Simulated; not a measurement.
System: EuFe2P2, space group I4/mmm.

The structure is tetragonal, space group I4/mmm (No. 139). The conventional cell has a = 3.776 Å, b = 3.776 Å, c = 10.802 Å, α = 90.00°, β = 90.00°, γ = 90.00°. Nearest to Eu lie 10 P at 3.13 to 3.77 Å and 8 Fe at 3.30 Å and 4 Eu at 3.78 Å. Nearest to Fe lie 4 P at 2.17 Å and 4 Fe at 2.67 Å and 4 Eu at 3.30 Å. P has 4 Fe at 2.17 Å and 5 Eu at 3.13 to 3.77 Å and 9 P at 3.26 to 3.78 Å nearest. Farther neighbours are not listed.

```
Eu Fe P
1.0
    -1.88799    1.88799    5.40115
     3.77597   -3.77597   10.80229
     1.88799    1.88799   -5.40115
Eu Fe P
2 4 4
Cartesian
  0.0000 0.0000 0.0000
  1.8880 -1.8880 5.4011
  0.0000 1.8880 2.7006
  1.8880 0.0000 8.1017
  1.8880 0.0000 2.7006
  3.7760 -1.8880 8.1017
  0.0000 0.0000 7.0290
  1.8880 -1.8880 12.4301
  0.0000 0.0000 3.7733
  1.8880 -1.8880 9.1745
```

Method: PBEsol with U = 6 eV on Eu f; plane-wave spin-polarised DFT, collinear, default PAW files, self-consistent single point. Settings: cutoff 420 eV, 14×7×14 k-mesh, Fermi-Dirac occupations, smearing width 0.1 eV, search for lower states off, initial order antiferro q=(0,1/2,0) +--++-, supercell matrix ([1, 0, 0], [0, 2, 0], [0, 0, 1]), start orbitals atoms, PAW set soft 2, starting moments 7 -7 -2.8 2.8 2.8 -2.8 0 0 0 0 μB. Functional: PBEsol with U = 6 eV on Eu f. The cell is a computed entry of a database, at its computed volume; whether it is the phase that this substance takes at low temperature was not checked, so the results belong to this structure alone. The program's own search for lower states was off in the run that this rests on. The 4f shell is half filled, so it carries no orbital moment to first order.

Q: Give the site moment at this level of theory.

By Hund's rule a half-filled 4f shell holds seven parallel spins, so Eu carries about 7 μB. Opposed moments of equal size cancel, so the cell has no net moment. Symmetry leaves 3 kinds of site among the 10 atoms, and equivalent atoms carry values of equal size. Of the site moment by atom, the largest in size is 6.86 μB, on Eu1.

Site moment by atom:

```
atom  site moment (μB)
 Eu1              6.86
 Eu2             -6.86
 Fe3             -0.02
 Fe4              0.02
 Fe5              0.02
 Fe6             -0.02
  P7              0.00
  P8              0.00
  P9              0.00
 P10              0.00
```

Run time: 3.6 min on 4 threads of Arm Neoverse V1, shared host (SCF, PBEsol+U, spin-polarised, EuFe2P2, 10 atoms, k-mesh 14×7×14, cutoff 420 eV).

[Logs and program files are shortened in this print: banners, set-up blocks, solver, clock and traceback lines can be left out without a mark of their own.]

[Logs are printed without paths, hosts, clocks, repeated set-up lines and the standing remarks that a program may print on its own settings, such as how far it seeks lower states.]

[Hosts, paths, dates, database ids (printed as entryN), source tags and the programs' standing remarks are cut or masked in the printed files.]

[Where a cell is said to come from a database of computed structures, the database is the Materials Project.]
